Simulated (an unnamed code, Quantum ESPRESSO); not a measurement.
# Bands by layer and vacuum level of the (100) face of CsCl-type LaMg (slab La3Mg2), part 4 of 4

How far below the vacuum do the levels of the (100) face of CsCl-type LaMg (slab La3Mg2) lie, and where along the normal do they sit?

The unnamed code and Quantum ESPRESSO 7.5; DFT, PBEsol+U, plane-wave PAW, default files, scalar-relativistic (the session's first sound run).

So far, work function, upper face (eV): step 3 (relaxing the atoms, PBEsol+U) 2.56; step 4 (bands by layer, PBEsol+U) 2.58; step 5 (with spin–orbit coupling, PBEsol+U spin-orbit) 2.59.

## 6. With LDA (continued)

Level of this step: DFT, LDA+U, plane-wave PAW, default files, scalar-relativistic (unnamed code).

The planar mean, electrostatic potential oscillates, so the rows of the table below give means over windows of 1.46 Å about each position, cut where the curve ends. Its maxima inside the range that stand out by 2 % of the span (Å: eV): 8.3: -2.20, 9.8: -1.83, 12.1: -1.83, 13.6: -2.20. Its minima: 7.3: -9.04, 9.1: -5.38, 11.0: -8.82, 12.9: -5.38, 14.6: -9.04.

From the Fermi level. Planar mean, electrostatic potential against z; means over each step:

```
z (Å)  planar mean, electrostatic potential (eV)
 0.73                                       2.77
 2.19                                       2.76
 3.65                                       2.72
 5.11                                       2.04
 6.57                                      -4.94
 8.03                                      -5.22
 9.49                                      -3.65
10.95                                      -7.72
12.41                                      -3.67
13.87                                      -5.12
15.33                                      -5.14
16.79                                       2.00
18.25                                       2.71
19.71                                       2.76
21.17                                       2.77
```

Levels are drawn here with a half width of 0.1 eV, so heights of A(k,E) don't compare between steps with other widths.

Side by side:

```
                      quantity  this run  base run  difference
work function, upper face (eV)    2.7671    2.5815       0.186
work function, lower face (eV)    2.7671    2.5815       0.186
```

The two runs differ clearly in the work function, upper face: 2.77 eV against 2.58 eV.

## 7. The same cell in Quantum ESPRESSO

This step: DFT, PBEsol+U, plane waves, ultrasoft GBRV pseudopotentials, scalar-relativistic (Quantum ESPRESSO 7.5).

The main run's cell is run in Quantum ESPRESSO, with other potentials, to see which digits hang on the program.

The input, scf.in:

```
&control
  calculation = 'scf'
  prefix = 'pes'
  outdir = './tmp'
  pseudo_dir = './pp'
  tprnfor = .true.
/
&system
  ibrav = 0
  nat = 5
  ntyp = 2
  ecutwfc = 40.0
  ecutrho = 200.0
  occupations = 'smearing'
  nbnd = 38
  smearing = 'fd'
  degauss = 0.00367
/
&electrons
  conv_thr = 3e-08
  mixing_beta = 0.3
  electron_maxstep = 120
  mixing_mode = 'local-TF'
/
ATOMIC_SPECIES
La 138.9055 la_pbesol_v1.uspp.F.UPF
Mg 24.3050 mg_pbesol_v1.4.uspp.F.UPF
CELL_PARAMETERS angstrom
 3.965000000 0.000000000 0.000000000
 0.000000000 3.965000000 0.000000000
 0.000000000 0.000000000 21.930000000
ATOMIC_POSITIONS crystal
La 0.500000000 0.500000000 0.670182523
Mg 1.000000000 1.000000000 0.586297911
La 0.500000000 0.500000000 0.500000000
Mg 1.000000000 1.000000000 0.413702089
La 0.500000000 0.500000000 0.329817477
K_POINTS automatic
10 10 1 0 0 0
HUBBARD (ortho-atomic)
U La-4f 6
```

The run is started by

```bash
$ OMP_NUM_THREADS=1 mpirun -n 4 pw.x -nk 4 -in scf.in > scf.out
```

Numbers of over 12 decimals in the logs are rounded to 6 here.

What it wrote:

```text
Program PWSCF v.7.5 starts

     This program is part of the open-source Quantum ESPRESSO suite
     for quantum simulation of materials; please cite
         "P. Giannozzi et al., J. Phys.:Condens. Matter 21 395502 (2009);
         "P. Giannozzi et al., J. Phys.:Condens. Matter 29 465901 (2017);
         "P. Giannozzi et al., J. Chem. Phys. 152 154105 (2020);
          URL
     in publications or presentations arising from this work. More details at

     Parallel version (MPI & OpenMP), running on       4 processor cores
     Number of MPI processes:                 4
     Threads/MPI process:                     1

     MPI processes distributed on     1 nodes
     55542 MiB available memory on the printing compute node when the environment starts

     Current dimensions of program PWSCF are:
     Max number of different atomic species (ntypx) = 10
     Max number of k-points (npk) =  40000
     Max angular momentum in pseudopotentials (lmaxx) =  4
     Message from routine setup:
     using ibrav=0 with symmetry is DISCOURAGED, use correct ibrav instead

 %%%%%%%%%%%%%%%%%%%%%%%%%%%%%%%%%%%%%%%%%%%%%%%%%%%%%%%%%%%%%%%%%%%%%%%%%%%%%%
     Error in routine offset_atom_wfc (1):
     Hubbard manifold with zero occupations is not allowed
 %%%%%%%%%%%%%%%%%%%%%%%%%%%%%%%%%%%%%%%%%%%%%%%%%%%%%%%%%%%%%%%%%%%%%%%%%%%%%%

     stopping ...
--------------------------------------------------------------------------
MPI_ABORT was invoked on rank 1 in communicator MPI_COMM_WORLD
  Errorcode: 1

NOTE: invoking MPI_ABORT causes Open MPI to kill all MPI processes.
You may or may not see output from other processes, depending on
exactly when Open MPI kills them.
--------------------------------------------------------------------------
--------------------------------------------------------------------------

"abort". This may have caused other processes in the application to be
terminated by signals sent by prterun (as reported here).
--------------------------------------------------------------------------
```

The run ended with an error.

The program's message: “Error in routine offset_atom_wfc (1): Hubbard manifold with zero occupations is not allowed”

## 8. Summary of results

```
work function                                                                 : 2.58 eV
states held at the top                                                        : 0.18 eV at Γ (48 % on each face); 0.38 eV at X (48 % on each face); -0.42 eV at Γ (50 % on each face); -1.11 eV at X (48 % on each face)
La 5d centre of the filled part above −10 eV, from the plotted curve, layer 1 : -0.90 eV
La 5d centre of the filled part above −10 eV, from the plotted curve, layer 3 : -1.16 eV
```

In words: The Fermi level of the (100) face of CsCl-type LaMg (slab La3Mg2) lies 2.58 eV below the vacuum. 8 levels of weight over 0.3 between −3.0 and 2.4 eV at the labelled points keep to the outer layers (over 36 % in the top region, under 6 % in the middle), as surface states do (in so thin a slab a quantum-well level with a node in the middle can look the same); of these the nearest to the zero is at 0.18 eV (Γ), an empty state that only inverse or two-photon photoemission would see. At 21.2 eV the valence spectrum has its highest listed peaks within 10.8 eV at 0.3 eV (La 5d) and 2.6 eV (La 5d). At 1486.7 eV the valence spectrum has its highest listed peaks within 13 eV at 0.3 eV (La 5d) and 2.6 eV (La 5d), and the deeper La 5p line at 17.1 eV is higher still (without the spin–orbit splitting that a measurement shows). The shell named is the one with most of the intensity, cross sections included, not always the one with most states there. With spin-orbit coupling on, the work function stays within 0.02 eV. With LDA, the work function moves from 2.58 to 2.77 eV. Small or evenly spaced maxima in the DOS and spectra can be ripples of the k-mesh or the slab's few quantum-well levels. The slab's own atoms span 7.5 Å, so bulk bands appear as a few quantum-well levels, and states of the two faces can mix.

[Logs are printed without paths, hosts, clocks, repeated set-up lines and the standing remarks that a program may print on its own settings, such as how far it seeks lower states.]

[Hosts, paths, dates, database ids (printed as entryN), source tags and the programs' standing remarks are cut or masked in the printed files.]

[Maps of the electrostatic potential energy from the unnamed code leave out the sawtooth potential of an applied field or a dipole correction, so their vacuum need not be flat; work functions include it.]
